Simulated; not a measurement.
# How well the gap of SrZrO3 (P4mm) can be computed

The study climbs from cheap functionals to G0W0 on SrZrO3 (P4mm) and then asks what each convergence step is worth.

Method: density functionals, hybrids, G0W0, plane waves, PAW.

Most raw output is cut from this account.

In doubt: masses and optical values from hybrid runs of this build are listed as unsure (step 10), which bears on the screening that GW takes from such a start.

## (1) Starting point

It takes space group P4mm (No. 99, tetragonal). Conventional cell: a = 4.177 Å, b = 4.177 Å, c = 4.275 Å, α = 90.00°, β = 90.00°, γ = 90.00°. Nearest to Sr lie 12 O at 2.68 to 3.34 Å. Nearest to Zr lie 6 O at 2.03 to 2.25 Å. O has 2 Zr at 2.03 to 2.25 Å and 4 Sr at 2.97 Å nearest. O has 2 Zr at 2.10 Å and 4 Sr at 2.68 to 3.34 Å nearest. Farther neighbours and most contacts between anions are not listed.

The cell and positions are those that the Materials Project relaxed with its own functionals (PBE, PBE+U or r2SCAN), kept fixed.

## (2) LDA bands

The cheap functional maps the bands first; the places of the edges decide which points the dearer methods must see.

This step: DFT, LDA, plane waves, PAW; PAW set soft_1.

input.yaml reads:

```yaml
crystal:
  lattice:
    - [4.176861, 0.0, 0.0]
    - [0.0, 4.176861, 0.0]
    - [0.0, 0.0, 4.274988]
  atoms:
    - { symbol: Sr, position: [0.5, 0.5, 0.558984] }
    - { symbol: Zr, position: [0.0, 0.0, 0.004599] }
    - { symbol: O, position: [0.0, 0.0, 0.479002] }
    - { symbol: O, position: [0.5, 0.0, 0.950708] }
    - { symbol: O, position: [0.0, 0.5, 0.950708] }
kpoints:
  mp_grid: { grid: [6, 6, 6] }
  band_path:
    path:
      - [[0.0, 0.0, 0.0], [0.0, 0.5, 0.0], [0.5, 0.5, 0.0], [0.0, 0.0, 0.0], [0.0, 0.0, 0.5], [0.0, 0.5, 0.5], [0.5, 0.5, 0.5], [0.0, 0.0, 0.5]]
      - [[0.0, 0.5, 0.0], [0.0, 0.5, 0.5]]
      - [[0.5, 0.5, 0.0], [0.5, 0.5, 0.5]]
    npoints: 10
hamiltonian:
  xc: lda
  pseudopotentials: { kind: paw, paw: { folder: soft_1 }, xc_functional: pbe }
scf:
  occupations: { method: fermi_dirac, width: 0.02 }
  n_extra_bands: 5
output:
  eigenvalues: true
  write_density: true
  write_potential: true
  elf: true
  volumetric_format: npy
```

Started as:

```
$ dft run input.yaml --threads 3 --pin off --max-ram 92160MiB --backend cuda --events-out ev --progress --plain --runs-dir out --devices 1 --max-vram 13GiB
```

Wall time 9.6 s (1 × NVIDIA H100 80GB HBM3 (shared by 6 runs) with 3 threads of AMD EPYC 7R13 (Zen 3), shared host); peak memory 0.94 GiB; 6.8 s of CPU time.

This step gave:

- filled bands: 20
- gap: 3.223 eV
- valence top at: R
- conduction bottom at: Γ
- least direct gap: 3.591 eV

The gap is indirect, with the least direct gap 0.37 eV higher.

Electronic bands along the path, in eV, zero at the top of the highest nominally filled band:

```csv
point,band 17,band 18,band 19,band 20,band 21,band 22,band 23,band 24
Γ,-1.01,-0.54,-0.54,-0.37,3.22,3.81,3.81,4.06
halfway,-1.29,-1.21,-0.69,-0.42,3.82,4.29,4.41,5.12
X,-1.73,-1.40,-0.74,-0.48,4.05,5.11,5.39,6.37
halfway,-1.47,-1.17,-0.63,-0.59,4.56,5.36,5.88,6.35
M,-1.26,-1.26,-0.75,-0.19,5.49,5.49,6.47,6.55
halfway,-1.38,-1.10,-0.74,-0.50,4.37,4.51,4.96,5.87
Γ,-1.01,-0.54,-0.54,-0.37,3.22,3.81,3.81,4.06
halfway,-1.41,-1.41,-0.45,-0.45,3.37,4.71,4.71,5.13
Z,-1.67,-1.65,-0.42,-0.42,3.55,5.72,5.72,6.45
halfway,-1.60,-1.30,-0.62,-0.46,4.55,5.74,5.74,6.46
R,-1.43,-1.35,-0.72,0.00,5.53,5.75,6.13,6.21
halfway,-2.06,-0.64,-0.49,-0.01,5.76,5.84,6.18,6.30
A,-3.11,-0.14,-0.01,-0.01,6.11,6.11,6.29,6.32
halfway,-2.06,-0.85,-0.56,-0.42,5.07,5.81,5.90,6.48
Z,-1.67,-1.65,-0.42,-0.42,3.55,5.72,5.72,6.45
jump to X,-1.73,-1.40,-0.74,-0.48,4.05,5.11,5.39,6.37
halfway,-1.62,-1.24,-0.73,-0.46,4.88,5.45,5.47,6.42
R,-1.43,-1.35,-0.72,0.00,5.53,5.75,6.13,6.21
jump to M,-1.26,-1.26,-0.75,-0.19,5.49,5.49,6.47,6.55
halfway,-2.19,-0.50,-0.50,-0.17,5.78,5.78,6.48,6.49
A,-3.11,-0.14,-0.01,-0.01,6.11,6.11,6.29,6.32
```

Valence density in the ac plane at fractional y = 0.000, with atoms of Zr and O within 0.2 Å of it. It is the smooth field of the valence electrons, not physical close to the nuclei.

Values in e/Å³, 14 rows by 14 columns, each cell a mean:
```
4.2 3.9 2.0 0.8 0.9 2.4 6.5 8.0 4.9 1.9 0.7 1.0 2.9 4.0
3.2 2.5 1.1 0.5 0.7 1.6 4.1 5.1 3.1 1.3 0.5 0.6 1.6 2.7
1.1 0.8 0.4 0.2 0.3 0.6 1.3 1.5 1.0 0.5 0.3 0.2 0.5 0.9
0.5 0.4 0.2 0.1 0.2 0.2 0.4 0.4 0.3 0.2 0.1 0.2 0.3 0.5
1.1 0.8 0.4 0.2 0.1 0.1 0.1 0.1 0.1 0.1 0.1 0.2 0.5 0.9
3.8 2.4 0.8 0.3 0.1 0.1 0.0 0.0 0.1 0.1 0.2 0.4 1.3 2.9
7.2 4.7 1.3 0.4 0.1 0.1 0.0 0.0 0.0 0.1 0.2 0.5 2.3 5.5
7.1 4.6 1.3 0.4 0.1 0.1 0.0 0.0 0.0 0.1 0.2 0.5 2.3 5.5
3.6 2.4 0.8 0.3 0.1 0.1 0.0 0.0 0.0 0.1 0.2 0.4 1.3 2.8
1.1 0.9 0.4 0.2 0.1 0.1 0.1 0.1 0.1 0.1 0.1 0.2 0.6 1.0
1.0 0.8 0.4 0.2 0.1 0.1 0.2 0.2 0.1 0.1 0.1 0.2 0.5 0.9
2.5 1.9 0.8 0.3 0.2 0.3 0.5 0.5 0.4 0.3 0.2 0.4 1.2 2.1
4.1 3.7 1.9 0.7 0.5 0.9 1.9 2.3 1.5 0.7 0.4 0.9 2.7 3.9
3.8 4.2 2.5 1.0 0.8 1.9 4.8 5.9 3.6 1.5 0.7 1.2 3.4 4.1
```
Columns run along a (4.2 Å), rows up along c (4.3 Å). Atoms in or near the plane, at fractional coordinates: Zr at (0.00, 0.00), O at (0.00, 0.48), O at (0.50, 0.95).

Electrostatic potential energy in the ac plane at fractional y = 0.000, with atoms of Zr and O within 0.2 Å of it. With pseudopotentials it is smooth inside the atoms' cores, unlike the true potential.

Ten even steps from '0' (-50 eV) to '9' (14 eV), each cell a mean:
```
00268521368510
12578633478731
56789976899875
88999999999988
88999999999998
45899999999974
13799999999952
13799999999952
45899999999974
78999999999998
66899999999876
23589999998742
00368865788510
00258632478400
```
Columns run along a (4.2 Å; values clipped at the 3rd and 97th percentile), rows up along c (4.3 Å). Atoms in or near the plane, at fractional coordinates: Zr at (0.00, 0.00), O at (0.00, 0.48), O at (0.50, 0.95).

## (3) LDA+SOC

The many-body steps leave out spin-orbit coupling, so its effect is taken from a two-component run, with twice the bands.

This step: DFT, LDA with spin-orbit coupling, plane waves, PAW; PAW set soft_1.

input.yaml, the sections that differ from step 2:

```yaml
kpoints:
  mp_grid: { grid: [6, 6, 6] }
  band_path:
    path:
      - [0.0, 0.0, 0.0]
      - [0.0, 0.5, 0.0]
      - [0.5, 0.5, 0.0]
      - [0.0, 0.0, 0.5]
      - [0.0, 0.5, 0.5]
      - [0.5, 0.5, 0.5]
    npoints: 1
hamiltonian:
  xc: lda
  pseudopotentials: { kind: paw_fr, paw: { folder: soft_1 }, xc_functional: pbe }
scf:
  occupations: { method: fixed }
  n_extra_bands: 10
magnetization:
  noncollinear: true
  spin_orbit: true
# crystal, output: as in step 2
```

Run time: 15 s. Hardware: 1 × NVIDIA H100 80GB HBM3 (shared by 6 runs) with 3 threads; peak memory 1 GiB.

This step gave:

- gap: 3.222 eV
- valence top at: R
- conduction bottom at: Γ
- least direct gap: 3.581 eV

The gap is that of LDA.

## (4) HSE06

HSE06 mixes in a quarter of exact exchange at short range. Exchange couples all pairs of k points, which makes a full band path dear, so levels are read on the mesh and at chosen points.

This step: DFT, HSE06, plane waves, PAW; PAW set soft_1.

input.yaml, as its differences from that of step 3:

```diff
@@ -12,3 +12,3 @@
 kpoints:
-  mp_grid: { grid: [6, 6, 6] }
+  mp_grid: { grid: [4, 4, 4] }
   band_path:
@@ -23,15 +23,8 @@
 hamiltonian:
-  xc: lda
-  pseudopotentials: { kind: paw_fr, paw: { folder: soft_1 }, xc_functional: pbe }
+  xc: hse06
+  pseudopotentials: { kind: paw, paw: { folder: soft_1 } }
 scf:
   occupations: { method: fixed }
-  n_extra_bands: 10
-magnetization:
-  noncollinear: true
-  spin_orbit: true
+  n_extra_bands: 5
 output:
   eigenvalues: true
-  write_density: true
-  write_potential: true
-  elf: true
-  volumetric_format: npy
```

Run time: 22 s. Hardware: 1 × NVIDIA H100 80GB HBM3 (shared by 6 runs) with 3 threads; peak memory 1.3 GiB.

This step gave:

* gap: 4.837 eV
* valence top at: R
* conduction bottom at: Γ
* least direct gap: 5.308 eV

The gap stands +1.61 eV against LDA.

## (5) PBE0

PBE0 keeps its quarter of exact exchange at all distances, which suits crystals with ε∞ near 4 best.

This step: DFT, PBE0, plane waves, PAW; PAW set soft_1.

input.yaml, as its differences from that of step 4:

```diff
@@ -23,3 +23,3 @@
 hamiltonian:
-  xc: hse06
+  xc: pbe0
   pseudopotentials: { kind: paw, paw: { folder: soft_1 } }
```

The job ended after 27 s (1 × NVIDIA H100 80GB HBM3 (shared by 6 runs) with 3 threads; peak memory 1.3 GiB).

This step gave:

```yaml
gap: 5.596 eV
valence_top_at: R
conduction_bottom_at: Γ
least_direct_gap: 6.060 eV
```

The gap stands +2.37 eV against LDA.

## (6) Dielectric tensor

The response to a uniform field gives ε∞, a yardstick for the screening that GW builds on its mesh.

This step: dielectric response by perturbation theory, LDA, plane waves, PAW; PAW set soft_1.

input.yaml reads:

```yaml
crystal:
  lattice:
    - [4.176861, 0.0, 0.0]
    - [0.0, 4.176861, 0.0]
    - [0.0, 0.0, 4.274988]
  atoms:
    - { symbol: Sr, position: [0.5, 0.5, 0.558984] }
    - { symbol: Zr, position: [0.0, 0.0, 0.004599] }
    - { symbol: O, position: [0.0, 0.0, 0.479002] }
    - { symbol: O, position: [0.5, 0.0, 0.950708] }
    - { symbol: O, position: [0.0, 0.5, 0.950708] }
kpoints:
  mp_grid: { grid: [6, 6, 6] }
hamiltonian:
  xc: lda
  pseudopotentials: { kind: paw, paw: { folder: soft_1 }, xc_functional: pbe }
scf:
  occupations: { method: fixed }
dielectric: {}
```

It took 39 s on 1 × NVIDIA H100 80GB HBM3 (shared by 6 runs) with 3 threads; peak memory 1.5 GiB.

Numbers from this step:

```
stated error of ε∞ : 0.014
```

One over ε∞ averages 0.22, near the quarter of exact exchange in PBE0.

High-frequency dielectric tensor:

```
4.56 0.00 0.00
0.00 4.56 0.00
0.00 0.00 4.47
```

## (7) G0W0, 4×4×4 mesh, 97 empty bands, screening to 69 eV, PAW set soft_1 files

Now the one-shot GW correction: screening in the RPA, then the self-energy of the levels asked for. This step takes PAW set soft_1 files.

This step: G0W0 on LDA, plane waves, PAW; PAW set soft_1.

input.yaml, as its differences from that of step 6:

```diff
@@ -12,3 +12,3 @@
 kpoints:
-  mp_grid: { grid: [6, 6, 6] }
+  mp_grid: { grid: [4, 4, 4] }
 hamiltonian:
@@ -18,2 +18,7 @@
   occupations: { method: fixed }
-dielectric: {}
+gw:
+  n_empty_bands: 97
+  ecut_chi: 69
+  qp_bands: [v2, c2]
+  qp_kpoints: band_edges
+  screening: { model: contour_deformation }
```

Elapsed: 18 s, on 1 × NVIDIA H100 80GB HBM3 (shared by 6 runs) with 3 threads; peak memory 1.1 GiB; 22 s of CPU time.

This step gave:

* bands summed: 117
* RPA ε∞ on this mesh (eigenvalues): 4.445, 4.447, 4.447
* plane waves in the screening matrix: 93
* G0W0 gap on the mesh: 4.958 eV
* k of the valence top: 0, -0.5, -0.5
* k of the conduction bottom: 0, 0, 0
* starting gap on the mesh: 3.220 eV
* least direct G0W0 gap on the computed points: 5.311 eV

The gap on the mesh goes from 3.22 eV to 4.96 eV, a correction of +1.74 eV. Between the two edge states, bare exchange in place of the xc potential would open the gap by 11.02 eV, and correlation takes back 9.28 eV.

## (8) G0W0, 4×4×4 mesh, 274 empty bands, screening to 138 eV, PAW set soft_1 files

Bands and screening cutoff are moved together, since each hides the error of the other.

input.yaml, as its differences from that of step 7:

```diff
@@ -19,4 +19,4 @@
 gw:
-  n_empty_bands: 97
-  ecut_chi: 69
+  n_empty_bands: 274
+  ecut_chi: 138
   qp_bands: [v2, c2]
```

Run time: 29 s. Hardware: 1 × NVIDIA H100 80GB HBM3 (shared by 6 runs) with 3 threads; peak memory 1.4 GiB.

This step gave:

```
bands summed                                 : 294
RPA ε∞ on this mesh (eigenvalues)            : 4.396, 4.405, 4.405
plane waves in the screening matrix          : 257
G0W0 gap on the mesh                         : 4.984 eV
k of the valence top                         : 0, -0.5, -0.5
k of the conduction bottom                   : 0, 0, 0
starting gap on the mesh                     : 3.220 eV
least direct G0W0 gap on the computed points : 5.382 eV
```

Against the run with 4×4×4 mesh, 97 empty bands, screening to 69 eV, PAW set soft_1 files, the gap moves by +0.03 eV.

## (9) G0W0, 4×4×4 mesh, 590 empty bands, screening to 230 eV, PAW set soft_1 files

input.yaml, as its differences from that of step 8:

```diff
@@ -19,4 +19,4 @@
 gw:
-  n_empty_bands: 274
-  ecut_chi: 138
+  n_empty_bands: 590
+  ecut_chi: 230.0
   qp_bands: [v2, c2]
```

The job ended after 57 s (1 × NVIDIA H100 80GB HBM3 (shared by 6 runs) with 3 threads; peak memory 2.5 GiB; 93 s of CPU time).

Numbers from this step:

| Quantity | Value |
| --- | --- |
| bands summed | 610 |
| RPA ε∞ on this mesh (eigenvalues) | 4.379, 4.391, 4.391 |
| plane waves in the screening matrix | 603 |
| q-points in the mesh | 64 |
| G0W0 gap on the mesh | 5.071 eV |
| k of the valence top | 0, -0.5, -0.5 |
| k of the conduction bottom | 0, 0, 0 |
| starting gap on the mesh | 3.220 eV |
| Z at the valence top | 0.7372 |
| Z at the conduction bottom | 0.8080 |
| least direct G0W0 gap on the computed points | 5.494 eV |

Against the run with 4×4×4 mesh, 274 empty bands, screening to 138 eV, PAW set soft_1 files, the gap moves by +0.09 eV.

Limits: finite bands, cutoff and mesh; no spin-orbit coupling; coarse k mesh. v1 is the top filled band, c1 the lowest empty one. The levels before and after the correction (eV, zero at the valence-band top of each column):

```csv
,conduction bottom,valence top
Kohn-Sham,3.22,0.00
G0W0,5.07,0.00
```

```csv
,level,occupation,energy (eV)
Kohn-Sham,Γ v2,2,-0.540
Kohn-Sham,Γ v1,2,-0.366
Kohn-Sham,Γ c1,0,3.220
Kohn-Sham,Γ c2,0,3.806
Kohn-Sham,(0 -0.5 -0.5) v2,2,-0.722
Kohn-Sham,(0 -0.5 -0.5) v1,2,0.000
Kohn-Sham,(0 -0.5 -0.5) c1,0,5.531
Kohn-Sham,(0 -0.5 -0.5) c2,0,5.745
G0W0,Γ v2,2,-0.567
G0W0,Γ v1,2,-0.423
G0W0,Γ c1,0,5.071
G0W0,Γ c2,0,5.649
G0W0,(0 -0.5 -0.5) v2,2,-0.826
G0W0,(0 -0.5 -0.5) v1,2,0.000
G0W0,(0 -0.5 -0.5) c1,0,7.489
G0W0,(0 -0.5 -0.5) c2,0,7.724
```

The parts of the quasiparticle energy at the two band edges (eV; QP = start + Σx + Σc − Vxc):

```csv
run,edge,start,Σx,Σc,Vxc,Z,QP
117 bands,valence top,7.98,-25.34,4.65,-20.48,0.75,7.77
117 bands,conduction bottom,11.20,-9.52,-4.63,-15.68,0.81,12.73
294 bands,valence top,7.98,-25.34,4.34,-20.48,0.74,7.46
294 bands,conduction bottom,11.20,-9.52,-4.91,-15.68,0.81,12.45
610 bands,valence top,7.98,-25.34,4.13,-20.48,0.74,7.26
610 bands,conduction bottom,11.20,-9.52,-5.03,-15.68,0.81,12.33
```

## (10) G0W0@HSE06, 4×4×4 mesh, 274 empty bands, screening to 138 eV, PAW set soft_1 files

The same correction from a different start measures what one shot leaves open. Bands and cutoff differ from the step before, so it is read against an earlier run that matches them.

This step: G0W0 on HSE06, plane waves, PAW; PAW set soft_1.

input.yaml, as its differences from that of step 9:

```diff
@@ -14,4 +14,4 @@
 hamiltonian:
-  xc: lda
-  pseudopotentials: { kind: paw, paw: { folder: soft_1 }, xc_functional: pbe }
+  xc: hse06
+  pseudopotentials: { kind: paw, paw: { folder: soft_1 } }
 scf:
@@ -19,4 +19,4 @@
 gw:
-  n_empty_bands: 590
-  ecut_chi: 230.0
+  n_empty_bands: 274
+  ecut_chi: 138
   qp_bands: [v2, c2]
```

Run time: 58 s. Hardware: 1 × NVIDIA H100 80GB HBM3 (shared by 6 runs) with 3 threads; peak memory 1.7 GiB.

This step gave:

```yaml
bands_summed: 294
rpa_eps_infinity_on_this_mesh_eigenvalues: 3.439, 3.442, 3.442
plane_waves_in_the_screening_matrix: 257
g0w0_gap_on_the_mesh: 5.505 eV
k_of_the_valence_top: 0, -0.5, -0.5
k_of_the_conduction_bottom: 0, 0, 0
starting_gap_on_the_mesh: 4.837 eV
least_direct_g0w0_gap_on_the_computed_points: 5.960 eV
```

Against the run with 4×4×4 mesh, 274 empty bands, screening to 138 eV, PAW set soft_1 files on LDA, the gap moves by +0.52 eV, while the start moved by +1.62 eV.

(Continued in part 2 of 2.)

[Paths, hosts, dates, memory and timing lines, banners, echoed tables and standing remarks are left out of the program output.]

[Logs are printed without paths, hosts, clocks, repeated set-up lines and the standing remarks that a program may print on its own settings, such as how far it seeks lower states.]

[Runs of the session that timed out or met a known fault of the program may be left out.]

[Cells called generated may have been cut or substituted from an entry of the Crystallography Open Database or the Materials Project.]

[Hosts, paths, dates, database ids (printed as entryN), source tags and the programs' standing remarks are cut or masked in the printed files.]
